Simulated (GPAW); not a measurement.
**Magnetic state of Cr2CuO4 from several starts**

Wanted: the moments of Cr2CuO4 and the energy of each order that was tried.

Main program and level: GPAW 26.7.0; PBE with U = 3.5 eV on Cr d and U = 6 eV on Cu d; plane waves with GPAW's PAW setups, scalar-relativistic.

## Step 1: Starting point

It takes space group I4_1/amd (No. 141, tetragonal). Conventional cell: a = 6.029 Å, b = 6.029 Å, c = 7.780 Å, α = 90.00°, β = 90.00°, γ = 90.00°. Nearest to Cr lie 6 O at 1.99 Å. Cu has 4 O at 1.96 Å nearest. Nearest to O lie 1 Cu at 1.96 Å and 3 Cr at 1.99 Å. Farther neighbours and most contacts between anions are not listed.

Structure file:

```cif
data_structure
_symmetry_space_group_name_H-M 'I4_1/amd:1'
_symmetry_Int_Tables_number 141
_cell_length_a 6.0287
_cell_length_b 6.0287
_cell_length_c 7.7803
_cell_angle_alpha 90.000
_cell_angle_beta 90.000
_cell_angle_gamma 90.000
_cell_volume 282.78
loop_
_atom_site_label
_atom_site_type_symbol
_atom_site_symmetry_multiplicity
_atom_site_Wyckoff_symbol
_atom_site_fract_x
_atom_site_fract_y
_atom_site_fract_z
_atom_site_occupancy
Cr1 Cr 8 c 0.00000 0.75000 0.12500 1
Cu1 Cu 4 b 0.00000 0.00000 0.50000 1
O1 O 16 h 0.00000 0.28493 0.37874 1
```

## Step 2: Order 1, typed as ferro ++++++

The parallel start comes first: it fits the smallest cell, keeps the most symmetry and shows whether parallel moments form. A Hubbard U of customary size acts on the open shell; it was not fitted to this crystal.

Contents of order1.py:

```python
import json
import numpy as np
from ase import Atoms
from ase.parallel import paropen, parprint
from gpaw import GPAW

atoms = Atoms(['Cr', 'Cr', 'Cr', 'Cr', 'Cu', 'Cu', 'O', 'O', 'O', 'O', 'O', 'O', 'O', 'O'],
    cell=[[-3.01435, 3.01435, 3.89015],
         [3.01435, -3.01435, 3.89015],
         [3.01435, 3.01435, -3.89015]],
    scaled_positions=[[0.875, 0.125, 0.75],
         [0.875, 0.625, 0.75],
         [0.375, 0.125, 0.25],
         [0.875, 0.125, 0.25],
         [0.5, 0.5, 0.0],
         [0.25, 0.75, 0.5],
         [0.66367, 0.37874, 0.28493],
         [0.12874, 0.34381, 0.21507],
         [0.09381, 0.37874, 0.71507],
         [0.12874, 0.91367, 0.78493],
         [0.08633, 0.87126, 0.21507],
         [0.62126, 0.33633, 0.71507],
         [0.65619, 0.87126, 0.78493],
         [0.62126, 0.90619, 0.28493]],
    pbc=True,
    magmoms=[3.0, 3.0, 3.0, 3.0, 1.0, 1.0, 0.0, 0.0, 0.0, 0.0, 0.0, 0.0, 0.0, 0.0])
atoms.calc = GPAW(mode={'name': 'pw', 'ecut': 700},
    xc='PBE',
    kpts={'size': (6, 6, 6), 'gamma': True},
    occupations={'name': 'fermi-dirac', 'width': 0.1},
    convergence={'density': 1e-05, 'energy': 1e-05},
    maxiter=200,
    setups={'Cr': ':d,3.5', 'Cu': ':d,6.0'},
    txt='order1.txt')
e = atoms.get_potential_energy(force_consistent=True)
res = {'free_energy': e, 'energy_sigma0': atoms.get_potential_energy(), 'fermi_energy': atoms.calc.get_fermi_level()}
res['moments'] = atoms.get_magnetic_moments().tolist()
res['total'] = atoms.get_magnetic_moment()
parprint('site moments (muB):', np.round(res['moments'], 3))
parprint(f"total moment: {res['total']:.3f} muB")
parprint(f'free energy: {e:.6f} eV')
atoms.calc.write('order1.gpw')
with paropen('results.json', 'w') as f:
    json.dump(res, f)
```

The run is started by

```bash
OMP_NUM_THREADS=1 mpirun -n 4 gpaw python order1.py > order1.log
```

Numbers of over 12 decimals in the logs are rounded to 6 here.

The program printed:

```text
site moments (muB): [ 2.852  2.852  2.852  2.852 -0.79  -0.79  -0.041 -0.041 -0.041 -0.041
 -0.041 -0.041 -0.041 -0.041]
total moment: 10.000 muB
free energy: -104.591106 eV

--- order1.txt ---
Input parameters:
  mode=PW(ecut=700),
  convergence={'density': 1e-05, 'energy': 1e-05},
  kpts=MonkhorstPack(size=(6, 6, 6), gamma=True),
  maxiter=200,
  occupations=Occupations(name='fermi-dirac', width=0.1),
  setups={'Cr': ':d,3.5', 'Cu': ':d,6.0'},
  xc=XC(name='PBE')

Diagonalizing LCAO Hamiltonian
Converting LCAO to pw mode

                O
          CrCu   Cr
             OCr    O
                 O
             Cr   OCu
               O       O

                    O

Atoms  # Å, Bohr magnetons
|    | symbol |         x |         y |         z |    initial magnetic moments |
|----|--------|-----------|-----------|-----------|-----------------------------|
|  0 |     Cr |  0.000000 |  4.521525 |  0.972538 | ( 0.0000,  0.0000,  3.0000) |
|  1 |     Cr |  1.507175 |  3.014350 |  2.917613 | ( 0.0000,  0.0000,  3.0000) |
|  2 |     Cr |  0.000000 |  1.507175 |  0.972538 | ( 0.0000,  0.0000,  3.0000) |
|  3 |     Cr | -1.507175 |  3.014350 |  2.917613 | ( 0.0000,  0.0000,  3.0000) |
|  4 |     Cu |  0.000000 |  0.000000 |  3.890150 | ( 0.0000,  0.0000,  1.0000) |
|  5 |     Cu |  3.014350 |  0.000000 |  1.945075 | ( 0.0000,  0.0000,  1.0000) |
|  6 |      O |  0.000000 |  1.717757 |  2.946711 | ( 0.0000,  0.0000,  0.0000) |
|  7 |      O |  1.296593 |  0.000000 |  1.001636 | ( 0.0000,  0.0000,  0.0000) |
|  8 |      O |  3.014350 |  1.296593 | -0.943439 | ( 0.0000,  0.0000,  0.0000) |
|  9 |      O |  4.732107 |  0.000000 |  1.001636 | ( 0.0000,  0.0000,  0.0000) |
| 10 |      O |  3.014350 | -1.717757 |  2.888514 | ( 0.0000,  0.0000,  0.0000) |
| 11 |      O |  1.296593 |  3.014350 |  0.943439 | ( 0.0000,  0.0000,  0.0000) |
| 12 |      O |  3.014350 |  1.717757 |  2.888514 | ( 0.0000,  0.0000,  0.0000) |
| 13 |      O |  1.717757 |  0.000000 |  4.833589 | ( 0.0000,  0.0000,  0.0000) |

Unit cell  # Å
| periodic |         x |         y |         z |  lengths |     angles |
|----------|-----------|-----------|-----------|----------|------------|
|      yes | -3.014350 |  3.014350 |  3.890150 | 5.771125 | 117.024551 |
|      yes |  3.014350 | -3.014350 |  3.890150 | 5.771125 | 117.024551 |
|      yes |  3.014350 |  3.014350 | -3.890150 | 5.771125 |  95.235840 |

Number of symmetries: 8

BZ-sampling:
  Number of BZ points: 216
  Number of IBZ points: 30

  Monkhorst-Pack size: [6, 6, 6]
  Monkhorst-Pack shift: [0.083333, 0.083333, 0.083333]

K-points  # in reciprocal-cell coordinates
|     |                                coordinates |     weight |
|-----|--------------------------------------------|------------|
|   0 | (  0.00000000,   0.00000000,   0.00000000) | 0.00462963 |
|   1 | (  0.16666667,  -0.16666667,   0.00000000) | 0.01851852 |
|   2 | (  0.16666667,  -0.16666667,   0.16666667) | 0.01851852 |
|   3 | (  0.16666667,   0.00000000,   0.00000000) | 0.03703704 |
|   4 | (  0.16666667,   0.16666667,  -0.16666667) | 0.00925926 |
|   5 | (  0.33333333,  -0.33333333,   0.00000000) | 0.01851852 |
|   6 | (  0.33333333,  -0.33333333,   0.16666667) | 0.03703704 |
|   7 | (  0.33333333,  -0.33333333,   0.33333333) | 0.01851852 |
|   8 | (  0.33333333,  -0.16666667,   0.00000000) | 0.07407407 |
|   9 | (  0.33333333,  -0.16666667,   0.16666667) | 0.03703704 |
| ... |                                            |            |
|  29 | (  0.50000000,   0.50000000,   0.50000000) | 0.00462963 |

Plane wave coefficients: 5974
Cutoff: 700.0 eV

Spin-components: 2 (collinear spins)
Bands:           69
Projectors:      76
Spin-degeneracy: 1
Datatype:        complex128

Parallelization:
  kpt:    4
  domain: 1
  band:   1

Density:
  Valence electrons: 94.0
  Components: 2
  Grid points: [36 36 36]
  Charge: 0.0  # |e|

Potential:
  Grid points: [36 36 36]

species:
  Cr:
    name:    Chromium
    Z:       24.0
    valence: 6
    core:    18
    charge:  0.0  # [|e|]
    Hubbard: {U: 3.5,  # eV
              l: 2,
              scale: True}
    compensation charges:
      type: gauss
      rc: 0.35  # [Å]
      lmax: 2
    cutoffs:
      filter: 2.14  # [Å]
      core: 3.04  # [Å]
    projectors
    | kind |    occ | energy [eV] | rcut [Å] |
    |------|--------|-------------|----------|
    |   4s |  1.000 |      -4.007 |    1.164 |
    |   4p |  0.000 |      -0.989 |    1.217 |
    |   3d |  5.000 |      -2.913 |    1.111 |
    |    s |        |      23.205 |    1.164 |
    |    p |        |      26.223 |    1.217 |
    |    d |        |      24.299 |    1.111 |

    Using partial waves for Cr as LCAO basis

  Cu:
    name:    Copper
    Z:       29.0
    valence: 11
    core:    18
    charge:  0.0  # [|e|]
    Hubbard: {U: 6.0,  # eV
              l: 2,
              scale: True}
    compensation charges:
      type: gauss
      rc: 0.33  # [Å]
      lmax: 2
    cutoffs:
      filter: 2.06  # [Å]
      core: 2.43  # [Å]
    projectors
    | kind |    occ | energy [eV] | rcut [Å] |
    |------|--------|-------------|----------|
    |   4s |  1.000 |      -4.609 |    1.164 |
    |   4p |  0.000 |      -0.698 |    1.164 |
    |   3d | 10.000 |      -5.039 |    1.058 |
    |    s |        |      22.603 |    1.164 |
    |    p |        |      26.513 |    1.164 |
    |    d |        |      22.172 |    1.058 |

    Using partial waves for Cu as LCAO basis

  O:
    name:    Oxygen
    Z:       8.0
    valence: 6
    core:    2
    charge:  0.0  # [|e|]
    compensation charges:
      type: gauss
      rc: 0.21  # [Å]
      lmax: 2
    cutoffs:
      filter: 1.17  # [Å]
      core: 0.83  # [Å]
    projectors
    | kind |    occ | energy [eV] | rcut [Å] |
    |------|--------|-------------|----------|
    |   2s |  2.000 |     -23.961 |    0.688 |
    |   2p |  4.000 |      -9.029 |    0.598 |
    |    s |        |       3.251 |    0.688 |
    |    p |        |      18.182 |    0.598 |
    |    d |        |       0.000 |    0.619 |

    Using partial waves for O as LCAO basis

Reference energy: -220699.231890  # eV

eigensolver:
  PPCG
  Converge bands: occupied
  niter=2

density mixing:
  MSR1-Mixer
  Pratt-step length: 0.05
  Maximum mixing coefficient: 0.75
  Old densities: 10
  SVD Regularization: 0.005
  Good broyden scale: 1.0
  Trust region scale: 1.0
  Backstep threshold: 4.0
  History deletion threshold: 6.0
  Fourier metric: weight=20.0, sigma=0.015

occupation numbers:
  Fermi-Dirac:
    width: 0.1000  # eV

poisson solver:
  ecut: 5600.0  # eV

xc functional:
  name: PBE with 2 nearest neighbor stencil

convergence criteria:
- Maximum integral of absolute [dens]ity change: 1e-05 electrons / valence electron
- Maximum [total energy] change in last 3 cyles: 1e-05 eV / valence electron
- Maximum integral of absolute [eigenst]ate change: 4e-08 eV^2 / valence electron
maximum number of iterations: 200

SCF iterations
|iter     |      energy | eigst |  dens |  magmom |
|---------|-------------|-------|-------|---------|
|iter:   1| -104.384563 | +0.45 |       | +13.9102|
|iter:   2| -100.701091 | -0.99 | -0.64 | +13.8532|
|iter:   3|  -99.046165 | -0.91 | -0.71 | +13.3550|
|iter:   4|  -99.970592 | -0.72 | -0.79 | +12.4368|
|iter:   5| -102.402280 | -1.17 | -0.95 | +11.1535|
|iter:   6| -104.065869 | -1.63 | -1.20 | +10.1911|
|iter:   7| -104.657278 | -1.77 | -1.52 |  +9.5755|
|iter:   8| -104.665512 | -2.64 | -1.87 |  +9.7422|
|iter:   9| -104.619721 | -2.98 | -2.09 |  +9.8095|
|iter:  10| -104.606196 | -3.66 | -2.23 |  +9.8409|
|iter:  11| -104.594188 | -3.56 | -2.35 |  +9.9065|
|iter:  12| -104.590895 | -3.66 | -2.61 |  +9.9741|
|iter:  13| -104.591039 | -4.72 | -3.17 |  +9.9907|
|iter:  14| -104.591074c| -5.30 | -3.57 |  +9.9983|
|iter:  15| -104.591080c| -5.83 | -3.92 |  +9.9996|
|iter:  16| -104.591083c| -6.33 | -4.14 | +10.0000|
|iter:  17| -104.591084c| -6.83 | -4.43 | +10.0001|
|iter:  18| -104.591084c| -7.28 | -4.59 |  +9.9999|
|iter:  19| -104.591084c| -7.62c| -5.08c| +10.0000|

Converged in 19 steps
Energy contributions relative to reference atoms: (reference = -220699.231890)

Energy contributions:
  Kinetic:          78.941043
  Coulomb:         -95.805180
  Zero:              2.554316
  External:          0.000000
  Xc:              -90.281243
  Entropy:          -0.000043
  Spinorbit:         0.000000
  ----------------------------
  Free energy:    -104.591106
  Extrapolated:   -104.591084

dipole moment: (-9.994433, -3.015276, 8.394972)  # |e|*Ang

Total magnetic moment: (0.000000, 0.000000, 9.999984)

Local magnetic moments
|        x |        y |         z |
|----------|----------|-----------|
| 0.000000 | 0.000000 |  2.852491 |  # Cr   0
| 0.000000 | 0.000000 |  2.852491 |  # Cr   1
| 0.000000 | 0.000000 |  2.852491 |  # Cr   2
| 0.000000 | 0.000000 |  2.852491 |  # Cr   3
| 0.000000 | 0.000000 | -0.789778 |  # Cu   4
| 0.000000 | 0.000000 | -0.789776 |  # Cu   5
| 0.000000 | 0.000000 | -0.041217 |  # O    6
| 0.000000 | 0.000000 | -0.041218 |  # O    7
| 0.000000 | 0.000000 | -0.041217 |  # O    8
| 0.000000 | 0.000000 | -0.041218 |  # O    9
| 0.000000 | 0.000000 | -0.041218 |  # O   10
| 0.000000 | 0.000000 | -0.041217 |  # O   11
| 0.000000 | 0.000000 | -0.041218 |  # O   12
| 0.000000 | 0.000000 | -0.041217 |  # O   13

Fermi level: 6.800
Eigenvalues  # (at kpt = [0.000, 0.000, 0.000])
| band index |      eig [eV] | occ [0-1] |      eig [eV] | occ [0-1] |
|------------|---------------|-----------|---------------|-----------|
|          0 |       -12.587 |     1.000 |       -12.589 |     1.000 |
|        ... |               |           |               |           |
|         39 |         4.121 |     1.000 |         5.210 |     1.000 |
|         40 |         4.121 |     1.000 |         5.353 |     1.000 |
|         41 |         4.313 |     1.000 |         5.353 |     1.000 |
|         42 |         4.328 |     1.000 |         9.544 |     0.000 |
|         43 |         4.369 |     1.000 |         9.736 |     0.000 |
|         44 |         4.514 |     1.000 |         9.850 |     0.000 |
|         45 |         4.514 |     1.000 |        10.946 |     0.000 |
|         46 |         4.737 |     1.000 |        10.947 |     0.000 |
|         47 |         4.803 |     1.000 |        10.993 |     0.000 |
|         48 |         4.803 |     1.000 |        11.277 |     0.000 |
|         49 |         4.933 |     1.000 |        11.663 |     0.000 |
|         50 |         5.515 |     1.000 |        11.663 |     0.000 |
|         51 |         5.515 |     1.000 |        11.988 |     0.000 |
|         52 |         7.770 |     0.000 |        11.988 |     0.000 |
|         53 |         8.274 |     0.000 |        12.057 |     0.000 |
|         54 |        10.255 |     0.000 |        12.221 |     0.000 |
|        ... |               |           |               |           |
|         68 |        15.343 |     0.000 |        15.606 |     0.000 |

Gap: 2.004 eV
Transition (v -> c):
  (s=0, k=16, n=51, [0.33, 0.33, 0.33]) -> (s=0, k=0, n=52, [0.00, 0.00, 0.00])
Direct/indirect transitions are different
Direct gap: 2.147 eV
Transition at: (s=0, k=1, n=51, [0.17, -0.17, 0.00])
```

It took 3.9 min on 4 MPI ranks of Arm Neoverse V2, shared host; peak memory 1.7 GiB.

Spin moment in the augmentation sphere by atom:

| atom | spin moment in the augmentation sphere (μB) |
| --- | --- |
| Cr1 | 2.85 |
| Cr2 | 2.85 |
| Cr3 | 2.85 |
| Cr4 | 2.85 |
| Cu5 | -0.79 |
| Cu6 | -0.79 |
| O7 | -0.04 |
| O8 | -0.04 |
| O9 | -0.04 |
| O10 | -0.04 |
| O11 | -0.04 |
| O12 | -0.04 |
| O13 | -0.04 |
| O14 | -0.04 |

Read from the output:

```yaml
magnetization: 10.000 μB
final_state: ferrimagnetic
```

On 2 Cu atoms the moment turned against its typed sign.

After 19 cycles the largest moment stands at 2.85 μB.

(Continued in part 2 of 2.)

[Logs and program files are shortened in this print: banners, set-up blocks, solver, clock and traceback lines can be left out without a mark of their own.]

[Logs are printed without paths, hosts, clocks, repeated set-up lines and the standing remarks that a program may print on its own settings, such as how far it seeks lower states.]

[Hosts, paths, dates, database ids (printed as entryN), source tags and the programs' standing remarks are cut or masked in the printed files.]

[Where a cell is said to come from a database of computed structures, the database is the Materials Project.]
